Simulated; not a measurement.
## CaO (Fm-3m): Ca_i (8-fold void), q = +2

Aim: the structure, spin and electronic states of Ca_i (8-fold void) in CaO (Fm-3m) with charge +2. The model is a cell of 54 host atoms with 1 Ca put in.

Main program and level: unnamed code; plane-wave PAW DFT, r2SCAN; relaxation and single points of a defect supercell at fixed charge in a uniform background.

## 1. Set-up

The cell holds 55 atoms: 28 Ca and 27 O. Cell: a = 10.173 Å, b = 10.173 Å, c = 10.173 Å, α = 60.0°, β = 60.0°, γ = 60.0°. It derives from CaO (space group Fm-3m). Nearest the centre at fractional (0.083, 0.750, 0.750): Ca55 at 0.00 Å, O54 at 2.08 Å, Ca17 at 2.08 Å, Ca5 at 2.08 Å, O16 at 2.08 Å, O12 at 2.08 Å, Ca13 at 2.08 Å, Ca35 at 2.08 Å. The cell carries charge +2.

Coordinates:

```xyz
55
Lattice="0.0000 7.1931 7.1931 7.1931 0.0000 7.1931 7.1931 7.1931 0.0000" Properties=species:S:1:pos:R:3 pbc="T T T"
Ca    0.0000    0.0000    0.0000
O     2.3977    2.3977    2.3977
Ca    2.3977    2.3977    0.0000
O     4.7954    4.7954    2.3977
Ca    4.7954    4.7954    0.0000
O     7.1931    7.1931    2.3977
Ca    2.3977    0.0000    2.3977
O     4.7954    2.3977    4.7954
Ca    4.7954    2.3977    2.3977
O     7.1931    4.7954    4.7954
Ca    7.1931    4.7954    2.3977
O     9.5908    7.1931    4.7954
Ca    4.7954    0.0000    4.7954
O     7.1931    2.3977    7.1931
Ca    7.1931    2.3977    4.7954
O     9.5908    4.7954    7.1931
Ca    9.5908    4.7954    4.7954
O    11.9885    7.1931    7.1931
Ca    0.0000    2.3977    2.3977
O     2.3977    4.7954    4.7954
Ca    2.3977    4.7954    2.3977
O     4.7954    7.1931    4.7954
Ca    4.7954    7.1931    2.3977
O     7.1931    9.5908    4.7954
Ca    2.3977    2.3977    4.7954
O     4.7954    4.7954    7.1931
Ca    4.7954    4.7954    4.7954
O     7.1931    7.1931    7.1931
Ca    7.1931    7.1931    4.7954
O     9.5908    9.5908    7.1931
Ca    4.7954    2.3977    7.1931
O     7.1931    4.7954    9.5908
Ca    7.1931    4.7954    7.1931
O     9.5908    7.1931    9.5908
Ca    9.5908    7.1931    7.1931
O    11.9885    9.5908    9.5908
Ca    0.0000    4.7954    4.7954
O     2.3977    7.1931    7.1931
Ca    2.3977    7.1931    4.7954
O     4.7954    9.5908    7.1931
Ca    4.7954    9.5908    4.7954
O     7.1931   11.9885    7.1931
Ca    2.3977    4.7954    7.1931
O     4.7954    7.1931    9.5908
Ca    4.7954    7.1931    7.1931
O     7.1931    9.5908    9.5908
Ca    7.1931    9.5908    7.1931
O     9.5908   11.9885    9.5908
Ca    4.7954    4.7954    9.5908
O     7.1931    7.1931   11.9885
Ca    7.1931    7.1931    9.5908
O     9.5908    9.5908   11.9885
Ca    9.5908    9.5908    9.5908
O    11.9885   11.9885   11.9885
Ca   10.7896    5.9942    5.9942
```

Known beforehand: the electronic dielectric constant, 3.85, and the static one, 16.67, computed on the host (DFPT, PBEsol, on the r2SCAN cell), and a cell off the functional's own equilibrium shifts the ionic part.

The cell's shortest repeat is 10.2 Å.

## 2. Geometry, r2SCAN

Random displacements of about 0.05 Å break the site symmetry at the start, so that the relaxation can reach a distorted minimum if there is one. Forces are taken at one point at (¼, ¼, ¼). The cell holds 2 electrons fewer than the neutral one, with a uniform background that keeps it neutral on the whole.

Input file qp2.relax/input.yaml:

```yaml
crystal:
  lattice:
    - [0.0, 2.39769239, 2.39769239]
    - [2.39769239, 0.0, 2.39769239]
    - [2.39769239, 2.39769239, 0.0]
  atoms:
    - { symbol: Ca, position: [0.0, 0.0, 0.0] }
    - { symbol: O, position: [0.5, 0.5, 0.5] }
  supercell: [3, 3, 3]
  defects: [{ interstitial: { symbol: Ca, position: [0.083333, 0.75, 0.75] } }]
total_charge: 2
basis:
  ecutwfc: 500
  xc_grid: 2
hamiltonian:
  xc: r2scan
  pseudopotentials: { kind: paw, paw: { folder: soft_1 } }
kpoints:
  mp_grid: { grid: [1, 1, 1], shift: [0.25, 0.25, 0.25] }
scf:
  occupations: { method: fixed }
  max_iter: 80
output:
  forces: true
  charged_corrections: { epsilon: 3.85, static_epsilon: 16.67 }
relax:
  f_tol: 0.02
  max_steps: 80
  random_displacement: { amplitude: 0.05, seed: 225 }
checkpoint:
  write: "../qp2.relax.run"
  compress: false
  write_wavefunctions: true
  write_every: 100000
```

Run with:

```console
> dft run input.yaml --threads 8 --pin off --max-ram 15073MiB --backend cpu --events-out ev --progress --plain --runs-dir out
```

Numbers of over 12 decimals in the logs are rounded to 6 here.

Output:

```text
[... repeated set-up lines and file paths are left out, and long positions are rounded to six places ...]
Engine: dft, aarch64-unknown-linux-gnu
Pseudopotentials: kind: paw
Pseudopotential: Ca, paw, valence charge 10, recommended cutoff 500 eV (meta_gga), soft_1/Ca.paw
Pseudopotential: O, paw, valence charge 6, recommended cutoff 500 eV (meta_gga), soft_1/O.paw
Functional definition: r2SCAN
  parameter k0 = 0.174
  parameter k1 = 0.065
  parameter a1 = 4.9479
  exchange = r2scan_x(k0 = k0, k1 = k1, a1 = a1)
  correlation = r2scan_c
Crystal: 55 atoms, lattice volume = 744.345 Å³
Basis set: ecut = 500 eV, 18883 PW (Γ), exchange–correlation on 150×150×150 points (8 copies of the dense FFT grid, shifted against one another)
Bands: 275, of which v1, the nominal top of the filled ones, is band 220 counted from 1 (219 counted from 0)
Symmetry: 1 space group operations
k-points: 1
Non-local potential: Ca, projectors of the file, l = 0: 3, l = 1: 2, l = 2: 2
Non-local potential: O, projectors of the file, l = 0: 2, l = 1: 2, l = 2: 1
PAW form: soft (Blöchl's): semilocal exchange-correlation on the pseudo side does not see the compensation charge
PAW frozen core: Ca, regenerated for the run's functional (the file was generated under x = pbe(κ = 0.804, μ = 0.219515), c = pbe(β = 0.066725))
PAW frozen core: O, regenerated for the run's functional (the file was generated under x = pbe(κ = 0.804, μ = 0.219515), c = pbe(β = 0.066725))
PAW one-centre angular grid: Ca, 302 points (default); XC on 160 Gauss nodes
PAW one-centre angular grid: O, 302 points (default); XC on 160 Gauss nodes
Initial density: superposition of atomic densities (chi_scale 0.1, normalization cell, long waves kept (reshape's long-wave potential 0.27 eV rms))
Initial wavefunctions: pseudopotential atomic-orbital guess
Functional: x = r2scan, c = r2scan; τ floored in thin density (d = 2e-4 eV/Å³)
SCF iter   1: F=—  HF=-66492.263443 eV  |F-HF|=—  |Δ(HF+E_count)|=         —  Δρ=1.29e-1  dr2=2.70e2  dr2_τ=6.69e0  ethr=3.10e-3  ⟨swp⟩=7.0  Hψ=1377  notcnv=0  defer=53
preconditioner: auto → Resta (q_TF=auto, 2.499 Å⁻¹)  ε∞=3.2  [insulator: Δε(μ)=0.147 eV  Ē_g=17.964 eV  n_scr=180 (ndim 8)  ℏωp=26.5 eV  f_vac=0.000  ε∞_Penn≈3.2]
SCF iter   2: F=—  HF=-66483.226097 eV  |F-HF|=—  |Δ(HF+E_count)|=    9.04e0  Δρ=7.19e-2  dr2=5.49e1  dr2_τ=1.03e1  ethr=3.10e-3  ⟨swp⟩=11.0  Hψ=1164  notcnv=0  defer=54
SCF iter   3: F=—  HF=-66472.349438 eV  |F-HF|=—  |Δ(HF+E_count)|=    1.09e1  Δρ=3.04e-2  dr2=1.32e1  dr2_τ=4.84e-1  ethr=3.10e-3  ⟨swp⟩=3.0  Hψ=499  notcnv=0  defer=54
SCF iter   4: F=—  HF=-66470.650077 eV  |F-HF|=—  |Δ(HF+E_count)|=    1.70e0  Δρ=1.47e-2  dr2=1.70e0  dr2_τ=1.99e-1  ethr=3.00e-3  ⟨swp⟩=4.0  Hψ=826  notcnv=0  defer=53
SCF iter   5: F=—  HF=-66470.764720 eV  |F-HF|=—  |Δ(HF+E_count)|=   1.15e-1  Δρ=8.04e-3  dr2=8.45e-1  dr2_τ=4.67e-2  ethr=3.86e-4  ⟨swp⟩=3.0  Hψ=493  notcnv=0  defer=53
SCF iter   6: F=—  HF=-66470.605885 eV  |F-HF|=—  |Δ(HF+E_count)|=   1.59e-1  Δρ=3.16e-3  dr2=1.30e-1  dr2_τ=5.33e-3  ethr=1.92e-4  ⟨swp⟩=4.0  Hψ=494  notcnv=0  defer=53
SCF iter   7: F=—  HF=-66470.578658 eV  |F-HF|=—  |Δ(HF+E_count)|=   2.72e-2  Δρ=1.03e-3  dr2=1.68e-2  dr2_τ=6.84e-4  ethr=2.95e-5  ⟨swp⟩=4.0  Hψ=452  notcnv=0  defer=53
SCF iter   8: F=—  HF=-66470.575706 eV  |F-HF|=—  |Δ(HF+E_count)|=   2.95e-3  Δρ=5.41e-4  dr2=5.48e-3  dr2_τ=1.95e-4  ethr=3.83e-6  ⟨swp⟩=3.0  Hψ=338  notcnv=0  defer=53
SCF iter   9: F=—  HF=-66470.575944 eV  |F-HF|=—  |Δ(HF+E_count)|=   2.38e-4  Δρ=2.22e-4  dr2=7.67e-4  dr2_τ=3.35e-5  ethr=1.25e-6  ⟨swp⟩=2.0  Hψ=497  notcnv=0  defer=53
SCF iter  10: F=—  HF=-66470.575732 eV  |F-HF|=—  |Δ(HF+E_count)|=   2.12e-4  Δρ=5.88e-5  dr2=2.50e-5  dr2_τ=2.46e-6  ethr=1.74e-7  ⟨swp⟩=3.0  Hψ=450  notcnv=0  defer=53
SCF iter  11: F=-66470.575733 eV  HF=-66470.575733 eV  |F-HF|=6.27e-7  |Δ(HF+E_count)|=   1.32e-6  Δρ=1.60e-5  dr2=1.82e-6  dr2_τ=1.90e-7  ethr=2.27e-9  ⟨swp⟩=5.0  Hψ=878  notcnv=0
SCF 1 converged in 11 iterations: F = -66470.575733 eV  dr2 = 1.82e-6
  greatest PAW one-centre occupation: 0.995 electrons in one spin orbital (limit 2), on the Ca atom at site 54 (counted from 0), in its partial waves of l = 0
relax step   1: F+E_penalty+E_count = -66470.57573271 eV  Δ(F+E_penalty+E_count) = +0.000e0 eV  max|allowed force component| = 7.680e0 eV/Å  Δτ_max = 0.0000 Å  (11 SCF iters, dr2 threshold 1.00e-5 eV, accepted)
[... the SCF cycles and remarks between the steps are left out from here to the last step ...]
relax step   2: F+E_penalty+E_count = -66475.77561282 eV  Δ(F+E_penalty+E_count) = -5.200e0 eV  max|allowed force component| = 3.038e0 eV/Å  Δτ_max = 0.1950 Å  (6 SCF iters, dr2 threshold 1.00e-4 eV, accepted)
relax step   3: F+E_penalty+E_count = -66478.14366653 eV  Δ(F+E_penalty+E_count) = -2.368e0 eV  max|allowed force component| = 7.161e-1 eV/Å  Δτ_max = 0.2000 Å  (6 SCF iters, dr2 threshold 1.00e-4 eV, accepted)
relax step   4: F+E_penalty+E_count = -66478.31773365 eV  Δ(F+E_penalty+E_count) = -1.741e-1 eV  max|allowed force component| = 2.642e-2 eV/Å  Δτ_max = 0.0732 Å  (5 SCF iters, dr2 threshold 3.20e-5 eV, accepted)
relax step   5: F+E_penalty+E_count = -66478.31774233 eV  Δ(F+E_penalty+E_count) = -8.678e-6 eV  max|allowed force component| = 2.373e-2 eV/Å  Δτ_max = 0.0000 Å  (4 SCF iters, accepted)
relax step   6: F+E_penalty+E_count = -66478.31628793 eV  Δ(F+E_penalty+E_count) = +1.454e-3 eV  max|allowed force component| = 8.862e-2 eV/Å  Δτ_max = 0.0225 Å  (6 SCF iters, rejected (line search))
SCF iter   1: F=—  HF=-66478.305786 eV  |F-HF|=—  |Δ(HF+E_count)|=         —  Δρ=8.29e-4  dr2=3.73e-3  dr2_τ=4.14e-2  ethr=7.96e-6  ⟨swp⟩=6.0  Hψ=686  notcnv=0  defer=53
SCF iter   2: F=—  HF=-66478.316500 eV  |F-HF|=—  |Δ(HF+E_count)|=   1.07e-2  Δρ=3.89e-4  dr2=6.50e-4  dr2_τ=1.02e-4  ethr=8.48e-7  ⟨swp⟩=2.0  Hψ=516  notcnv=0  defer=53
SCF iter   3: F=—  HF=-66478.316420 eV  |F-HF|=—  |Δ(HF+E_count)|=   7.93e-5  Δρ=1.49e-4  dr2=1.17e-4  dr2_τ=2.09e-5  ethr=1.48e-7  ⟨swp⟩=2.0  Hψ=445  notcnv=0  defer=50
SCF iter   4: F=—  HF=-66478.316422 eV  |F-HF|=—  |Δ(HF+E_count)|=   1.55e-6  Δρ=4.59e-5  dr2=8.30e-6  dr2_τ=1.53e-6  ethr=2.65e-8  ⟨swp⟩=2.0  Hψ=418  notcnv=0  defer=49
SCF iter   5: F=—  HF=-66478.317939 eV  |F-HF|=—  |Δ(HF+E_count)|=   1.52e-3  Δρ=1.12e-5  dr2=7.85e-7  dr2_τ=1.34e-7  ethr=1.89e-9  ⟨swp⟩=2.0  Hψ=446  notcnv=0  defer=49
SCF iter   6: F=-66478.317939 eV  HF=-66478.317939 eV  |F-HF|=1.24e-9  |Δ(HF+E_count)|=   3.84e-9  Δρ=4.07e-6  dr2=8.07e-8  dr2_τ=8.60e-9  ethr=2.27e-11  ⟨swp⟩=4.0  Hψ=911  notcnv=0
SCF 7 converged in 6 iterations: F = -66478.317939 eV  dr2 = 8.07e-8
relax step   7: F+E_penalty+E_count = -66478.31793924 eV  Δ(F+E_penalty+E_count) = -1.969e-4 eV  max|allowed force component| = 9.362e-3 eV/Å  Δτ_max = 0.0036 Å  (6 SCF iters, accepted)
NSCF: frozen V_eff on 1 k-points
the band table was solved once a step of the walk had ended and its energy, with any forces and stress, was formed, with the checks that follow a solve (1248 applications of the Hamiltonian). They found nothing against the state; [...]
iter 1 solved again at ethr=1.83e-11 eV; its pass at ethr=3.10e-3 eV (dr2=8.05e-8 eV) is discarded
SCF iter   1: F=—  HF=-66478.317939 eV  |F-HF|=—  |Δ(HF+E_count)|=         —  Δρ=4.07e-6  dr2=8.07e-8  dr2_τ=8.60e-9  ethr=1.83e-11  ⟨swp⟩=1.0  Hψ=766  notcnv=0
SCF iter   2: F=-66478.317939 eV  HF=-66478.317939 eV  |F-HF|=6.53e-9  |Δ(HF+E_count)|=   2.02e-8  Δρ=2.08e-6  dr2=2.08e-8  dr2_τ=3.00e-9  ethr=1.83e-11  ⟨swp⟩=3.0  Hψ=719  notcnv=0
SCF 8 converged in 2 iterations: F = -66478.317939 eV  dr2 = 2.08e-8
NSCF: frozen V_eff on 1 k-points
the band table was solved once a step of the walk had ended and its energy, with any forces and stress, was formed, with the checks that follow a solve (886 applications of the Hamiltonian). They found nothing against the state; [...]
SCF converged after 2 iterations
Free energy (F): -66478.317939 eV
Harris-Foulkes:  -66478.317939 eV  (|F-HF|=6.53e-9)
Internal energy: -66478.317939 eV  (E = F + TS)
E sigma→0 (E₀):  -66478.317939 eV
Fermi energy:    7.665216 eV
--- Per-component energies (eV) ---
  E_band       = -3029.265522
  E_kinetic    = 11784.219089
  E_local      = -24462.552969  (includes V_loc(G=0)·N_el)
  E_nonlocal   = 3904.383773
  E_hartree    = 8145.129974
  E_xc         = -5524.436447
  E_vxc        = -7864.887465  (∫ρ·V_xc dr)
  E_paw        = -28838.369376  (= ΣΔE_a)
  E_vpaw       = -3162.801674  (= ΣTr[D̂ρ^β])
  E_aug_tail   = 0.007220  (compensation charges beyond the density's cutoff)
  E_vtau       = 482.105704  (kinetic-family band-sum trace: ∫τ·v_τ [+ j·A + Jᵃ·Aᵃ] dr)
  E_ewald      = -31479.658157
  E_core_change = -7.041045  (= ΣΔE_core)
  E_smearing   = -0.000000  (= −TS)
  E_closure    = 0.000000  (closes the sum)
  E_deformation_potential = 39.804486  (in the stress; not in F)
  Σ components = -66478.317939   (vs F -66478.317939, Δ=0.00e0)
--- Forces (eV/Å), atoms counted from 1 ---
  atom   1  Ca     0.00356083     0.00340011     0.00087363
  atom   2  O      0.00595670     0.00032369    -0.00010366
  [... 2 atoms left out ...]
  atom   5  Ca    -0.00301029    -0.00105377    -0.00242277
  [... 6 atoms left out ...]
  atom  12  O     -0.00500771     0.00073516    -0.00374591
  atom  13  Ca    -0.00540440    -0.00347167     0.00472672
  [... 2 atoms left out ...]
  atom  16  O     -0.00133237    -0.00202151     0.00127565
  atom  17  Ca    -0.00161005    -0.00194607     0.00213358
  atom  18  O     -0.00011806    -0.00010129     0.00367814
  [... 16 atoms left out ...]
  atom  35  Ca     0.00150781    -0.00106800    -0.00430553
  [... 12 atoms left out ...]
  atom  48  O     -0.00278559    -0.00158872     0.00187881
  [... 5 atoms left out ...]
  atom  54  O      0.00018844    -0.00461906    -0.00242031
  atom  55  Ca     0.00105699     0.00315869     0.00062043
  max |Σ_I F_I| component: 2.35e-2 eV/Å
--- Charged-cell corrections in eV (Makov–Payne, q = +2.000 e, ε = 16.670) ---
  F (periodic)     = -66478.317939  (uncorrected; the corrections below are reported, never added to it)
  E_corr1          = +0.550589  (monopole, q²α_M/2εL)
  F Makov-Payne    = -66477.767350  (F + E_corr1; no measured alignment; for a localised charge, not one spread in a band: unchecked)
  no potential alignment in this run, which stands beside a crystal: run the host's input off dft write-host-input, and read the two finished runs by dft place-levels (neither reads a slab, a wire or a sheet, whose cell leaves a vacuum)
--- Band table (eV) ---
  k-point 0: bands = ["-32.0577", "-31.6934", "-31.6820", "-31.6805", [... 267 left out ...] "15.9886", "16.0347", "16.0354", "16.1196"]
--- Relaxed structure (7 steps of the walk, 6 accepted, 0 SCFs on fresh bases) ---
  F+E_penalty+E_count = -66478.31793924 eV   max|allowed force component| = 9.362e-3 eV/Å
  atoms:
    - { symbol: Ca, position: [0.000185, 0.001139, 0.001283] }
    - { symbol: O, position: [0.166411, 0.166906, 0.167084] }
    [... 2 atoms left out ...]
    - { symbol: Ca, position: [-0.016147, 0.049416, 0.650070] }
    [... 6 atoms left out ...]
    - { symbol: O, position: [0.168331, 0.495949, 0.834547] }
    - { symbol: Ca, position: [-0.016144, 0.649853, 0.049584] }
    [... 2 atoms left out ...]
    - { symbol: O, position: [0.168365, 0.834349, 0.496064] }
    - { symbol: Ca, position: [-0.016483, 0.649494, 0.649827] }
    - { symbol: O, position: [0.168032, 0.834083, 0.834286] }
    [... 16 atoms left out ...]
    - { symbol: Ca, position: [0.383332, 0.649927, 0.649997] }
    [... 12 atoms left out ...]
    - { symbol: O, position: [0.831996, 0.498010, 0.832794] }
    [... 5 atoms left out ...]
    - { symbol: O, position: [0.829858, 0.834342, 0.834624] }
    - { symbol: Ca, position: [0.083376, 0.749490, 0.749611] }
```

Elapsed: 2.2 min, on 8 threads of Arm Neoverse N1, shared host; peak memory 2 GiB.

Relaxation path:

```tsv
step	energy less that of the first step (eV)	largest force component (eV/Å)
1	0.0000	7.6798
2	-5.1999	3.0377
3	-7.5679	0.7161
4	-7.7420	0.0264
5	-7.7420	0.0237
6	-7.7406	0.0886
7	-7.7422	0.0094
```

Relaxation step 6 was tried and not accepted.

The atoms that moved most (Å, from the sites as typed, ahead of the random displacement, the mean shift of all atoms taken out):

```tsv
atom	dx	dy	dz	length
Ca17	-0.241	-0.241	-0.242	0.418
Ca5	0.240	-0.237	0.239	0.413
Ca13	0.239	0.239	-0.237	0.413
Ca35	-0.237	0.238	0.239	0.412
O42	0.024	-0.015	0.015	0.032
O34	-0.015	0.015	0.024	0.032
O54	0.020	-0.017	-0.018	0.032
O50	0.024	0.015	-0.015	0.032
```

The largest force component ends at 0.0094 eV/Å, within the tolerance of 0.02 eV/Å. The energy fell by 7.74 eV, counted from the randomly displaced start.

Neighbours of Ca55 at the end:

```tsv
atom	distance (Å)
O54	2.106
O12	2.106
O16	2.106
O18	2.109
Ca17	2.489
Ca5	2.491
Ca35	2.491
Ca13	2.492
```

(Part 1 of 2 ends here.)

[Logs are printed without paths, hosts, clocks, repeated set-up lines and the standing remarks that a program may print on its own settings, such as how far it seeks lower states.]

[Hosts, paths, dates, database ids (printed as entryN), source tags and the programs' standing remarks are cut or masked in the printed files.]

[A defect's name tells the site on which it was built; relaxed atoms can leave that site.]

[For some hosts the program warned that the k-mesh of the response run may be too coarse for force constants and the static dielectric constant; such warnings are not shown here.]
